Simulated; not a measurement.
# Collinear magnetic orders of hypothetical AlCo3B

Does hypothetical AlCo3B prefer parallel or opposed moments?

Main program and level: unnamed code; LDA; plane-wave spin-polarised DFT, collinear, default PAW files, relaxation of atoms and cell.

## (1) Starting point

Symmetry: Pm-3m, No. 221, cubic system. Conventional cell: a = 3.715 Å, b = 3.715 Å, c = 3.715 Å, α = 90.00°, β = 90.00°, γ = 90.00°. Nearest to Al lie 12 Co at 2.63 Å. Nearest to Co lie 2 B at 1.86 Å and 8 Co at 2.63 Å and 4 Al at 2.63 Å. Nearest to B lie 6 Co at 1.86 Å. invented: AlFe3C (Pm-3m) with B for C, Co for Fe. Farther neighbours are not listed.

## (2) A first, coarse relaxation

Lattice and positions are set free, within the symmetry that the program keeps.

Input file input.yaml:

```yaml
crystal:
  lattice:
    - [3.715076, 0.0, 0.0]
    - [0.0, 3.715076, 0.0]
    - [0.0, 0.0, 3.715076]
  atoms:
    - { symbol: Al, position: [0.0, 0.0, 0.0] }
    - { symbol: Co, position: [0.0, 0.5, 0.5], spin: 2.0 }
    - { symbol: Co, position: [0.5, 0.5, 0.0], spin: 2.0 }
    - { symbol: Co, position: [0.5, 0.0, 0.5], spin: 2.0 }
    - { symbol: B, position: [0.5, 0.5, 0.5] }
magnetization:
  spin_polarized: true
kpoints:
  mp_grid: { grid: [6, 6, 6] }
hamiltonian:
  xc: lda
scf:
  occupations: { method: fermi_dirac, width: 0.1 }
  lower_state_search: "off"
relax:
  adjacent_minimum: "off"
  f_tol: 0.05
  max_steps: 40
  cell: { stress_tol: 0.5 }
```

The run is started by

```
$ dft run input.yaml --threads 2 --pin off --max-ram 5120MiB --backend cpu --events-out ev --progress --plain --runs-dir out
```

Numbers of over 12 decimals in the logs are rounded to 6 here.

Output:

```text
Engine: dft, aarch64-unknown-linux-gnu
Pseudopotentials: kind: paw
Pseudopotential: Al, paw, valence charge 3, recommended cutoff 420 eV (normal), Al.paw
Pseudopotential: Co, paw, valence charge 17, recommended cutoff 420 eV (normal), Co.paw
Pseudopotential: B, paw, valence charge 3, recommended cutoff 420 eV (normal), B.paw
Functional definition: SPW92
  exchange = slater_x
  correlation = pw_c
Crystal: 5 atoms, lattice volume = 51.275 Å³
Basis set: ecut = 420 eV, 1021 PW (Γ)
Bands: 38, of which v1, the nominal top of the filled ones, is band 29 counted from 1 (28 counted from 0)
Symmetry: 48 space group operations
Space group: Pm-3m (ITA 221), of the structure as read, at distance tolerance 3.7e-5 Å
Magnetic group: BNS 221.92 (UNI 1594), of the structure as read, at distance tolerance 3.7e-5 Å
k-points: 20 of 216
Non-local potential: Al, projectors of the file, l = 0: 2, l = 1: 2, l = 2: 1
Non-local potential: Co, projectors of the file, l = 0: 3, l = 1: 2, l = 2: 3, l = 3: 1
Non-local potential: B, projectors of the file, l = 0: 2, l = 1: 2, l = 2: 1
PAW form: soft (Blöchl's): semilocal exchange-correlation on the pseudo side does not see the compensation charge
PAW frozen core: Al, regenerated for the run's functional, and the local potential with it (the file was generated under x = pbe(κ = 0.804, μ = 0.219515), c = pbe(β = 0.066725))
PAW frozen core: Co, regenerated for the run's functional, and the local potential with it (the file was generated under x = pbe(κ = 0.804, μ = 0.219515), c = pbe(β = 0.066725))
PAW frozen core: B, regenerated for the run's functional, and the local potential with it (the file was generated under x = pbe(κ = 0.804, μ = 0.219515), c = pbe(β = 0.066725))
PAW one-centre angular grid: Al, 110 points (default); XC on 64 Gauss nodes
PAW one-centre angular grid: Co, 590 points (default); XC on 64 Gauss nodes
PAW one-centre angular grid: B, 110 points (default); XC on 64 Gauss nodes
Initial density: superposition of atomic densities (chi_scale 0.1, normalization cell)
Starting moments: Σ|m| = 6 μB on 3 of 5 sites
Initial wavefunctions: pseudopotential atomic-orbital guess
Functional: x = slater, c = lda
SCF iter   1: F=—  HF=-15853.987492 eV  |F-HF|=—  |Δ(HF+E_count)|=         —  Δρ=9.80e-2 (↑9.80e-2 ↓7.16e-2)  dr2=7.67e0  dr2_m=2.54e0  M=3.174 μB ∫|m|=3.629 μB  β_m=0.30  ethr=3.10e-3  ⟨swp⟩=6.3  Hψ=5435  notcnv=0
preconditioner: auto → Kerker (q_TF=auto, 2.777 Å⁻¹)  [metal: Δε(μ)=0.012 eV  Ē_g=8.450 eV  σ=0.100 eV  W_gap=0.03  n_scr=18 (ndim 8)  ℏωp=29.8 eV  f_vac=0.000  D(μ)=5.46/eV (n_scr^D=80)]
spin=Collinear: Kerker preconditioning applied to the charge; magnetization (m = ρ↑ − ρ↓) channel mixes plain (no charge-response kernel on spin).
SCF iter   2: F=—  HF=-15853.177018 eV  |F-HF|=—  |Δ(HF+E_count)|=   8.10e-1  Δρ=7.87e-2 (↑7.42e-2 ↓7.87e-2)  dr2=3.89e0  dr2_m=2.39e0  M=2.618 μB ∫|m|=3.169 μB  β_m=0.30  ethr=3.10e-3  ⟨swp⟩=2.0  Hψ=2090  notcnv=0  defer=75
SCF iter   3: F=—  HF=-15852.411248 eV  |F-HF|=—  |Δ(HF+E_count)|=   7.66e-1  Δρ=6.68e-2 (↑6.68e-2 ↓6.68e-2)  dr2=7.48e-1  dr2_m=2.03e0  M=2.208 μB ∫|m|=2.827 μB  β_m=0.30  ethr=3.10e-3  ⟨swp⟩=2.6  Hψ=2440  notcnv=0  defer=75
SCF iter   4: F=—  HF=-15852.353361 eV  |F-HF|=—  |Δ(HF+E_count)|=   5.79e-2  Δρ=6.04e-2 (↑5.67e-2 ↓6.04e-2)  dr2=1.43e-1  dr2_m=1.59e0  M=1.912 μB ∫|m|=2.553 μB  β_m=0.30  ethr=1.31e-3  ⟨swp⟩=2.6  Hψ=2127  notcnv=0  defer=76
SCF iter   5: F=—  HF=-15852.388637 eV  |F-HF|=—  |Δ(HF+E_count)|=   3.53e-2  Δρ=5.18e-2 (↑5.18e-2 ↓4.88e-2)  dr2=1.27e-2  dr2_m=1.19e0  M=1.696 μB ∫|m|=2.333 μB  β_m=0.30  ethr=2.50e-4  ⟨swp⟩=2.0  Hψ=2408  notcnv=0  defer=76
[...]
SCF iter  23: F=-15852.666160 eV  HF=-15852.666160 eV  |F-HF|=1.04e-10  |Δ(HF+E_count)|=  6.51e-10  Δρ=3.48e-7 (↑3.48e-7 ↓1.80e-7)  dr2=1.05e-10  dr2_m=3.90e-12  M=-0.000 μB ∫|m|=0.000 μB  ethr=7.83e-12  ⟨swp⟩=1.2  Hψ=4079  notcnv=0
WARN: the starting moments were not kept: the SCF closed with an absolute magnetisation of 5.2e-5 μB, where they sum to 6 μB in size (3 sites). That is at most 0.1 of that sum. Measured as dr2_m measures the in/out step, that magnetisation stands 2.0e-9 eV from none, at or under the dr2_threshold of 1.0e-7 eV: it is no larger than a step whose dr2_m would equal this threshold. The system may hold no moment; this SCF  [...]
SCF 1 converged in 23 iterations: F = -15852.666160 eV  dr2 = 1.05e-10
[...]
relax step   1: F+E_penalty+E_count = -15852.66615977 eV  Δ(F+E_penalty+E_count) = +0.000e0 eV  max|allowed force component| = 1.394e-28 eV/Å  Δτ_max = 0.0000 Å  P = -5.299 GPa  Ω = 51.275 Å³  (23 SCF iters, dr2 threshold 1.00e-7 eV, accepted)
[...]
relax step   2: F+E_penalty+E_count = -15852.68216617 eV  Δ(F+E_penalty+E_count) = -1.601e-2 eV  max|allowed force component| = 4.891e-29 eV/Å  Δτ_max = 0.0000 Å  P = -2.690 GPa  Ω = 50.677 Å³  energy of the carried Pulay correction = +1.056e-3 eV  (13 SCF iters, dr2 threshold 5.00e-7 eV, accepted)
[...]
relax step   4: F+E_penalty+E_count = -15852.68619836 eV  Δ(F+E_penalty+E_count) = +1.961e-3 eV  max|allowed force component| = 4.229e-29 eV/Å  Δτ_max = 0.0000 Å  P = +0.030 GPa  Ω = 50.075 Å³  stress off target by 2.98e-2 GPa  SCF on the basis re-selected at this cell (its energy is not comparable with the rows above)  (8 SCF iters)
basis re-selected at this cell: Δ(F+E_penalty+E_count) = +1.961e-3 eV, ΔP = -0.073 GPa vs the last step (what re-selecting the basis moved, of the pressure what is left beyond the Pulay correction that the steps carried, after the strain that the cell walked since its last selection, with what the two solves' SCF thresholds leave and, on support functions, any second-order correction that the steps lacked; it is no m [...]
SCF converged after 8 iterations
Magnetization: 0.0001 μB (28.5001 up, 28.4999 down)
Absolute magnetization: 0.0002 μB (∫|ρ↑−ρ↓|, with the PAW one-centre terms)
Spin contamination: 0.0000 ħ² per cell (⟨S²⟩ above its minimum at these occupations)
Per-site moments (μB) at R_I (Å): [(-3.3408524157880442e-6, 1.075101), (4.2684905070420024e-5, 0.760211), (4.268490506992283e-5, 0.760211), (4.268490507083102e-5, 0.760211), (-3.556941059773369e-6, 0.760211)]
Free energy (F): -15852.686198 eV
Harris-Foulkes:  -15852.686198 eV  (|F-HF|=1.82e-12)
Internal energy: -15852.543968 eV  (E = F + TS)
E sigma→0 (E₀):  -15852.615083 eV
Entropy (-TS):   -0.142230 eV (-28.446 meV/atom)
Fermi energy:    15.644303 eV
--- Per-component energies (eV) ---
  E_band       = -809.661613
  E_kinetic    = 1451.854151
  E_local      = -10449.796319  (includes V_loc(G=0)·N_el)
  E_nonlocal   = 1406.620044
  E_hartree    = 4477.168407
  E_xc         = -550.077521
  E_vxc        = -688.940970  (∫ρ·V_xc dr)
  E_paw        = -4877.977348  (= ΣΔE_a)
  E_vpaw       = -1483.735518  (= ΣTr[D̂ρ^β])
  E_aug_tail   = 0.000070  (compensation charges beyond the density's cutoff)
  E_ewald      = -7311.691755
  E_core_change = 1.356303  (= ΣΔE_core)
  E_smearing   = -0.142230  (= −TS)
  E_closure    = 0.000000  (closes the sum)
  Σ components = -15852.686198   (vs F -15852.686198, Δ=0.00e0)
--- Forces (eV/Å), atoms counted from 1 ---
  atom   1  Al    -0.00000000    -0.00000000    -0.00000000
  atom   2  Co     0.00000000    -0.00000000    -0.00000000
  atom   3  Co    -0.00000000    -0.00000000     0.00000000
  atom   4  Co    -0.00000000    -0.00000000     0.00000000
  atom   5  B      0.00000000    -0.00000000     0.00000000
  max |Σ_I F_I| component: 6.01e-29 eV/Å
--- Stress (GPa, compression-positive) ---
        0.029794       0.000000      -0.000000
        0.000000       0.029794       0.000000
       -0.000000       0.000000       0.029794
  P = ⅓ Tr σ = 0.0298 GPa (0.298 kbar)
--- Relaxed structure (3 steps of the walk, 3 accepted, 1 SCFs on fresh bases) ---
  F+E_penalty+E_count = -15852.68619836 eV   max|allowed force component| = 4.229e-29 eV/Å   (the final SCF, on the basis selected at the relaxed cell)
  cell:  # Å, volume = 50.0750 Å³
    - [3.685872, 0, 0]
    - [0, 3.685872, 0.0]
    - [0, 0.0, 3.685872]
  atoms:
    - { symbol: Al, position: [0, 0, 0] }
    - { symbol: Co, position: [0, 0.5, 0.5] }
    - { symbol: Co, position: [0.5, 0.5, 0] }
    - { symbol: Co, position: [0.5, 0, 0.5] }
    - { symbol: B, position: [0.5, 0.5, 0.5] }
```

Wall time 17 s (2 threads of Arm Neoverse V1, shared host); peak memory 0.35 GiB.

Relaxation path:

```
step  energy less that of the first step (eV)  largest force component (eV/Å)  pressure (GPa)  volume (Å³)
   1                                   0.0000                          0.0000           -5.30        51.27
   2                                  -0.0160                          0.0000           -2.69        50.68
   3                                  -0.0220                          0.0000            0.10        50.07
  4*                                  -0.0200                          0.0000            0.03        50.07
```

Relaxation steps marked * repeat the geometry before them on a plane-wave basis chosen anew for their cell, so energy and pressure can jump there.

The run keeps the 48 symmetry operations that it works with, so distortions that break them were not tested.

```
conventional cell, symmetrised  before  after  change
                         a (Å)   3.715  3.686  -0.8 %
                         b (Å)   3.715  3.686  -0.8 %
                         c (Å)   3.715  3.686  -0.8 %
              volume (Å³/atom)   10.25  10.01  -2.3 %
```

The relaxation ends with a pressure of 0.03 GPa.

## (3) Relaxing the structure

This relaxation starts from the cell in which the run before ended, with a plane-wave basis chosen for that cell.

input.yaml, the sections that differ from step 2:

```yaml
crystal:
  lattice:
    - [3.68587218, 0.0, 0.0]
    - [0.0, 3.68587218, 0.0]
    - [0.0, 0.0, 3.68587218]
  atoms:
    - { symbol: Al, position: [0.0, 0.0, 0.0] }
    - { symbol: Co, position: [0.0, 0.5, 0.5], spin: 2.0 }
    - { symbol: Co, position: [0.5, 0.5, 0.0], spin: 2.0 }
    - { symbol: Co, position: [0.5, 0.0, 0.5], spin: 2.0 }
    - { symbol: B, position: [0.5, 0.5, 0.5] }
kpoints:
  mp_grid: { grid: [10, 10, 10] }
relax:
  adjacent_minimum: "off"
  f_tol: 0.01
  max_steps: 60
  cell: {}
# magnetization, hamiltonian, scf: as in step 2
```

Output:

```text
[...]
Crystal: 5 atoms, lattice volume = 50.075 Å³
Basis set: ecut = 420 eV, 949 PW (Γ)
Bands: 38, of which v1, the nominal top of the filled ones, is band 29 counted from 1 (28 counted from 0)
Symmetry: 48 space group operations
[...]
k-points: 56 of 1000
[...]
Starting moments: Σ|m| = 6 μB on 3 of 5 sites
[...]
SCF iter   1: F=—  HF=-15854.020975 eV  |F-HF|=—  |Δ(HF+E_count)|=         —  Δρ=1.04e-1 (↑1.04e-1 ↓7.41e-2)  dr2=7.81e0  dr2_m=2.77e0  M=3.088 μB ∫|m|=3.539 μB  β_m=0.30  ethr=3.10e-3  ⟨swp⟩=6.1  Hψ=15086  notcnv=0
[...]
SCF iter  22: F=-15852.686841 eV  HF=-15852.686841 eV  |F-HF|=1.51e-10  |Δ(HF+E_count)|=  3.95e-10  Δρ=6.25e-7 (↑2.38e-7 ↓6.25e-7)  dr2=1.83e-10  dr2_m=2.06e-11  M=-0.000 μB ∫|m|=0.000 μB  ethr=1.00e-12  ⟨swp⟩=1.0  Hψ=11058  notcnv=0
[...]
SCF 1 converged in 22 iterations: F = -15852.686841 eV  dr2 = 1.83e-10
[...]
relax step   1: F+E_penalty+E_count = -15852.68684082 eV  Δ(F+E_penalty+E_count) = +0.000e0 eV  max|allowed force component| = 8.153e-29 eV/Å  Δτ_max = 0.0000 Å  P = +0.018 GPa  Ω = 50.075 Å³  (22 SCF iters, dr2 threshold 1.00e-7 eV, accepted)
[...]
eigensolver tolerance schedule: the retry pair's looser diagonalisation over-reported the residual by 57289.22 of it (diagonalisation noise at an unbounded share of the residual, at the tolerance the schedule requests for it); recorded, not acted on — ethr = c·dr2/N_el stays at c = 1.0e-1
[...]
SCF 2 converged in 4 iterations: F = -15852.686841 eV  dr2 = 3.90e-11
relax step   2: F+E_penalty+E_count = -15852.68684082 eV  Δ(F+E_penalty+E_count) = -1.073e-10 eV  max|allowed force component| = 1.070e-28 eV/Å  Δτ_max = 0.0000 Å  P = +0.018 GPa  Ω = 50.075 Å³  stress off target by 1.82e-2 GPa  SCF on the basis re-selected at this cell (its energy is not comparable with the rows above)  (4 SCF iters)
basis re-selected at this cell: Δ(F+E_penalty+E_count) = -1.073e-10 eV, ΔP = +0.000 GPa vs the last step (what re-selecting the basis moved, of the pressure what is left beyond the Pulay correction that the steps carried, after the strain that the cell walked since its last selection, with what the two solves' SCF thresholds leave and, on support functions, any second-order correction that the steps lacked; it is no  [...]
SCF converged after 4 iterations
Magnetization: -0.0001 μB (28.5000 up, 28.5000 down)
Absolute magnetization: 0.0001 μB (∫|ρ↑−ρ↓|, with the PAW one-centre terms)
[...]
Per-site moments (μB) at R_I (Å): [(1.938117793886974e-6, 1.075101), (-2.4433574054518335e-5, 0.760211), (-2.4433574054447957e-5, 0.760211), (-2.4433574054431115e-5, 0.760211), (2.055513475064315e-6, 0.760211)]
Free energy (F): -15852.686841 eV
[...]
Internal energy: -15852.546019 eV  (E = F + TS)
E sigma→0 (E₀):  -15852.616430 eV
Entropy (-TS):   -0.140822 eV (-28.164 meV/atom)
Fermi energy:    15.646668 eV
[...]
--- Stress (GPa, compression-positive) ---
        0.018160       0.000000       0.000000
        0.000000       0.018160       0.000000
        0.000000       0.000000       0.018160
  P = ⅓ Tr σ = 0.0182 GPa (0.182 kbar)
--- Relaxed structure (1 steps of the walk, 1 accepted, 1 SCFs on fresh bases) ---
[...]
cell:  # Å, volume = 50.0750 Å³
    - [3.68587218, 0.0, 0.0]
    - [0.0, 3.68587218, 0.0]
    - [0.0, 0.0, 3.68587218]
  atoms:
    - { symbol: Al, position: [0.0, 0.0, 0.0] }
    - { symbol: Co, position: [0.0, 0.5, 0.5] }
    - { symbol: Co, position: [0.5, 0.5, 0.0] }
    - { symbol: Co, position: [0.5, 0.0, 0.5] }
    - { symbol: B, position: [0.5, 0.5, 0.5] }
```

Run time: 20 s. Hardware: 2 threads; peak memory 0.43 GiB.

Little changed from the start: no atom moved by 0.005 Å and no cell edge by 0.1 %.

[end of part 1 of 2]

[Logs and program files are shortened in this print: banners, set-up blocks, solver, clock and traceback lines can be left out without a mark of their own.]

[Logs are printed without paths, hosts, clocks, repeated set-up lines and the standing remarks that a program may print on its own settings, such as how far it seeks lower states.]

[Hosts, paths, dates, database ids (printed as entryN), source tags and the programs' standing remarks are cut or masked in the printed files.]

[Where a cell is said to come from a database of computed structures, the database is the Materials Project.]
